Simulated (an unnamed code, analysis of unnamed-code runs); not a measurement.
# Charge state 0 of V_O (F centre) in MgO (Fm-3m), part 2 of 2

How does the lattice of MgO (Fm-3m) respond to V_O (F centre) at charge 0, and which states lie at the filling edge? The model is a cell of 128 host atoms with 1 O taken out.

unnamed code; plane-wave PAW DFT, PBEsol; relaxation and single points of a defect supercell.

So far: Set-up; Relaxing the atoms, PBEsol.

## (3) Single point on the relaxed structure

Level of this step: plane-wave PAW DFT, PBEsol; single point of a neutral defect supercell on the structure relaxed with PBEsol (unnamed code).

This run also reports how far each state near the gap is spread.

Input file q0.point/input.yaml:

```yaml
crystal:
  checkpoint: "../q0.relax_smeared.run"
  host: checkpoint
basis:
  ecutwfc: 420
  xc_grid: 2
hamiltonian:
  xc: pbesol
kpoints:
  mp_grid: { grid: [1, 1, 1] }
scf:
  occupations: { method: fermi_dirac, width: 0.01 }
  max_iter: 80
output:
  forces: true
  eigenvalues: true
  charged_corrections:
    epsilon: 3.25
    static_epsilon: 10.37
    defect_position: [0.375, 0.625, 0.375]
  eigenstates: { localisation: true }
  populations: true
  band_densities: [{ bands: [v1, v1] }, { bands: [c1, c1] }]
  write_density: true
  write_potential: true
  volumetric_format: npy
checkpoint:
  read: "../q0.relax_smeared.run"
  write: "../q0.point.run"
  compress: false
  write_wavefunctions: false
  write_every: 100000
```

Launch:

```bash
$ dft run input.yaml --threads 4 --pin off --max-ram 18841MiB --backend cpu --events-out ev --progress --plain --runs-dir out
```

Numbers of over 12 decimals in the logs are rounded to 6 here.

The log of the run:

```text
[...]
Warning: the atoms were moved onto the symmetric positions of the space group found under crystal.symmetry.tolerance 1.0e-5 (fractional; [...]
Warning: checkpoint.read: the run can stay near the saved state's solution: 57 site(s) moved relative to the saved geometry (max |Δs| = 4.603e-6 fractional); [...]
crystal.checkpoint: the structure is that of <dir>, a `relax` run, at its step 5: its result, under pbesol at a charge of 0 e; 127 atoms read, 0 with a starting moment; crystal.structure_sha256 for this input is
[...]
Crystal: 127 atoms, lattice volume = 1197.646 Å³
Basis set: ecut = 420 eV, 23409 PW (Γ), exchange–correlation on 160×160×160 points (8 copies of the dense FFT grid, shifted against one another)
Bands: 636, of which v1, the nominal top of the filled ones, is band 509 counted from 1 (508 counted from 0)
Symmetry: 48 space group operations
[...]
k-points: 1
[...]
iter 1 solved again at ethr=1.24e-8 eV; its pass at ethr=3.10e-3 eV (dr2=1.26e-4 eV) is discarded
[...]
SCF iter   7: F=-157890.074967 eV  HF=-157890.074967 eV  |F-HF|=0.00e0  |Δ(HF+E_count)|=    0.00e0  Δρ=4.31e-8  dr2=5.67e-12  ethr=1.00e-12  ⟨swp⟩=3.0  Hψ=2294  notcnv=0
SCF 1 converged in 7 iterations: F = -157890.074967 eV  dr2 = 5.67e-12
[...]
SCF converged after 7 iterations
Free energy (F): -157890.074967 eV
[...]
Internal energy: -157890.074967 eV  (E = F + TS)
E sigma→0 (E₀):  -157890.074967 eV
Fermi energy:    11.573345 eV
[...]
--- Forces (eV/Å), atoms counted from 1 ---
  atom   1  Mg     0.00000000     0.00012261    -0.00000000
  atom   2  O      0.00005364    -0.00010605     0.00005364
  [... 19 atoms left out ...]
  atom  22  O      0.00109463    -0.00000000    -0.00109463
  [... 5 atoms left out ...]
  atom  28  O      0.00109463    -0.00109463     0.00000000
  [... 23 atoms left out ...]
  atom  52  Mg     0.00000000     0.00000000     0.00031347
  atom  53  O      0.00109463     0.00109463    -0.00000000
  [... 4 atoms left out ...]
  atom  58  Mg     0.00000000     0.00031347    -0.00000000
  atom  59  O      0.00109463     0.00000000     0.00109463
  atom  60  Mg    -0.00031347    -0.00000000     0.00000000
  [... 21 atoms left out ...]
  atom  82  Mg     0.00031347    -0.00000000     0.00000000
  [... 1 atom left out ...]
  atom  84  Mg     0.00000000    -0.00031347     0.00000000
  [... 5 atoms left out ...]
  atom  90  Mg     0.00000000     0.00000000    -0.00031347
  [... 37 atoms left out ...]
  max |Σ_I F_I| component: 3.32e-19 eV/Å
--- Band table (eV) ---
[...]
--- Löwdin populations: 127 sites ---
  site symbol       q [e]
     0     Mg      8.4715
     1      O      7.3772
  [... 19 atoms left out ...]
    21      O      7.3823
  [... 5 atoms left out ...]
    27      O      7.3823
  [... 23 atoms left out ...]
    51     Mg      8.6170
    52      O      7.3823
  [... 4 atoms left out ...]
    57     Mg      8.6170
    58      O      7.3823
    59     Mg      8.6170
  [... 21 atoms left out ...]
    81     Mg      8.6170
  [... 1 atom left out ...]
    83     Mg      8.6170
  [... 5 atoms left out ...]
    89     Mg      8.6170
  [... 37 atoms left out ...]
  spilling = 0.009860 (of n_electrons = 1018.000000)
--- Band densities, each state counted as filled ---
  window                                       electrons  max residual (eV)  cut levels
  bands: [v1, v1]                               2.000000             2.1e-9           0
  bands: [c1, c1]                               2.000000             1.3e-7           0
```

Run time: 43 s. Hardware: 4 threads of Arm Neoverse V1, shared host; peak memory 2.1 GiB; 2.7 min of CPU time.

The column dr2 measures how far the density is from self-consistency, as an energy; F and HF (Harris–Foulkes) agree once it is small.

States next to the filling edge at the first k-point, on the run's own zero (eigenstates.tsv). The participation number counts the atoms that a state is spread over, of 127; bands count from 0.

```csv
spin,band,energy (eV),occupation,participation,largest share on,share
both,503,7.603,2.00,33.4,O10,0.08
both,504,7.603,2.00,33.2,O10,0.08
both,505,7.917,2.00,68.0,O103,0.02
both,506,7.917,2.00,68.5,O103,0.02
both,507,7.917,2.00,68.0,O103,0.02
both,508,10.350,2.00,13.4,Mg52,0.11
both,509,12.797,0.00,124.8,Mg52,0.01
both,510,14.387,0.00,28.3,Mg58,0.08
both,511,14.387,0.00,28.1,Mg60,0.09
both,512,14.387,0.00,24.0,Mg52,0.12
both,513,14.918,0.00,66.5,O10,0.04
```

Under PBEsol at the zone centre alone, the highest filled state is spread over 13 of 127 atoms, and the lowest empty one, 2.45 eV above it, is spread over 125 of 127 atoms.

Valence electrons by atom (Löwdin), nearest atoms first, with the excess over far atoms of the same element, which can also hold differences between inequivalent host sites (the log counts sites from 0):

```csv
atom,distance from the centre (Å),electrons,excess
Mg60,2.12,8.617,0.144
Mg52,2.13,8.617,0.144
Mg84,2.13,8.617,0.144
Mg58,2.13,8.617,0.144
Mg90,2.13,8.617,0.144
Mg82,2.13,8.617,0.144
O22,2.98,7.382,0.005
O53,2.98,7.382,0.005
```

Smooth density of the highest filled band in the ac plane at fractional y = 0.625, through the centre, with atoms of O within 0.45 Å of it.

Ten even steps from '0' (0.00 Å⁻³) to '9' (0.13 Å⁻³), each cell a mean:
```
0000000000000000000000000000000000
0000000000000000000000000000000000
0000000000000000000000000000000000
0000000000000000000000000000000000
0000000000000000000000000000000000
0000000000000000000000000000000000
0000000000000000000000000000000000
0011000000001100000000000000000000
0001210000002200000000000000000000
0000362000004510000000000000000000
0000000000000000000000000000000000
0000000012322100000000000000000000
0000000134665421000000000000000000
0000000135788763100000000000000000
0012451025799986410162210000000000
0001131003579998520023110000000000
0000000001246787531000000000000000
0000000000012455421000000000000000
0000000000000012110000000000000000
0000000000012100000121000000000000
0000000000004510000154000000000000
0000000000001200000000210000000000
0000000000000100000000000000000000
0000000000000000000000000000000000
```
Columns run along a (11.9 Å), rows up along c (11.9 Å). Atoms in or near the plane, at fractional coordinates: O at (0.13, 0.12), O at (0.12, 0.37), O at (0.12, 0.63), O at (0.13, 0.87), O at (0.38, 0.12), O at (0.38, 0.63), O at (0.38, 0.87), O at (0.63, 0.12), O at (0.63, 0.37), O at (0.63, 0.62), O at (0.63, 0.87), O at (0.88, 0.12), O at (0.88, 0.37), O at (0.88, 0.62) and more.

Smooth density of the lowest empty band in the ac plane at fractional y = 0.625, through the centre, with atoms of O within 0.45 Å of it.

Ten steps, logarithmic in the rise over the least value, from '0' (0.00 × 1e-2 Å⁻³) to '9' (2.75 × 1e-2 Å⁻³), each cell a mean:
```
4212244443211123332222333211123444
3136523443145313331244223311453244
4248973243168851332478732432688523
3325774133236862243258851343368622
3332121133321221244422321344322211
2223333333221112344443333444443221
0022234442012123332222344432223332
1268623442168622331355234422553233
3169941333149961231479732432798513
4324411122101441243247751342478622
4443110000000001344421211344322202
4444310124443201244443223444443223
2222210245666542023222233332223333
1145110146777765301025312211453122
1279720036778876520028961112688511
2148830014677887641015873021367621
3321211101456777642011221123212212
4333333331024566542013333333333333
4211234443100123220012444432123444
3135423443101000000010234421453244
4248862232157511222016742331588623
4326874133159961343238972232368732
4442232133213651244423552033323312
4444333343321001244443110123333333
```
Columns run along a (11.9 Å), rows up along c (11.9 Å). Atoms in or near the plane, at fractional coordinates: O at (0.13, 0.12), O at (0.12, 0.37), O at (0.12, 0.63), O at (0.13, 0.87), O at (0.38, 0.12), O at (0.38, 0.63), O at (0.38, 0.87), O at (0.63, 0.12), O at (0.63, 0.37), O at (0.63, 0.62), O at (0.63, 0.87), O at (0.88, 0.12), O at (0.88, 0.37), O at (0.88, 0.62) and more.

Electrostatic potential energy in the ac plane at fractional y = 0.625, through the centre, with atoms of O within 0.45 Å of it. With pseudopotentials it is smooth inside the atoms' cores, unlike the true potential.

Ten even steps from '0' (-36 eV) to '9' (12 eV), each cell a mean:
```
9999999999999999999999999999999999
9975699999955799999756999999557999
9961028999830059999610289998300599
9995115999973028999951159999730289
9999878999999889999998789999998899
9999999999999999999999999999999999
9999999999999999999999999999999999
9974699999955799999756999999557999
9961028999830059999610289998300599
9995115999983028999951159999730289
9999878999999889999998789999998899
9999999999999999999999999999999999
9999999999999999999999999999999999
9975699999999999999756899999557999
9961028999999999999610279998300599
9995115999999999999951159999730289
9999878999999999999998789999998899
9999999999999999999999999999999999
9999999999999999999999999999999999
9975699999965799999756999999557999
9961028999830059999610279998300599
9995115999972028999951159999730289
9999878999999879999998789999998899
9999999999999999999999999999999999
```
Columns run along a (11.9 Å; values clipped at the 3rd and 97th percentile), rows up along c (11.9 Å). Atoms in or near the plane, at fractional coordinates: O at (0.13, 0.12), O at (0.12, 0.37), O at (0.12, 0.63), O at (0.13, 0.87), O at (0.38, 0.12), O at (0.38, 0.63), O at (0.38, 0.87), O at (0.63, 0.12), O at (0.63, 0.37), O at (0.63, 0.62), O at (0.63, 0.87), O at (0.88, 0.12), O at (0.88, 0.37), O at (0.88, 0.62) and more.

From the caveats of place-levels on the PBEsol run of this state at the zone centre alone, each cut to its opening words:

- charge 0: its only k-point is the zone centre, where a defect's energies can be off by tenths of an eV or more

## (4) Results

```yaml
charge: 0
total_moment: none, the run has no spin polarisation
energy_gained_in_the_first_finished_relaxation_of_this_state_as_set_up: 1.84 eV, from the randomly displaced start
largest_displacement_from_the_ideal_sites: 0.02 Å
atoms_nearest_to_the_centre: Mg 2.12, Mg 2.13, Mg 2.13, Mg 2.13, Mg 2.13, Mg 2.13 Å
highest_filled_state_at_the_first_k_point: spread over 13 of 127 atoms
lowest_empty_state_at_the_first_k_point: 2.45 eV above it, spread over 125 of 127 atoms
```

In words: At charge 0 the cell relaxes by 1.84 eV from its start (a figure that depends in part on that start) in its first finished relaxation; after the last one (PBEsol) atoms stand up to 0.02 Å from the ideal sites; at the first k-point the highest filled state is spread over 13 of 127 atoms and the lowest empty one lies 2.45 eV above it. place-levels (PBEsol) holds charge 0 at 0 μB, and puts (+1/0) at 2.46 eV above the valence top, with a gap of 4.61 eV. The energy fell by 1.836 eV from the randomly displaced start; against the sites as typed, Mg58 ends farthest off, by 0.02 Å, once the mean shift is taken out. Keep in mind: sampling at the zone centre alone can move energies of charged and open-shell states by tenths of an eV or more in cells of this size; PBEsol makes the gap too small and tends to spread out bound carriers.

[Logs are printed without paths, hosts, clocks, repeated set-up lines and the standing remarks that a program may print on its own settings, such as how far it seeks lower states.]

[Hosts, paths, dates, database ids (printed as entryN), source tags and the programs' standing remarks are cut or masked in the printed files.]

[A defect's name tells the site on which it was built; relaxed atoms can leave that site.]

[For some hosts the program warned that the k-mesh of the response run may be too coarse for force constants and the static dielectric constant; such warnings are not shown here.]
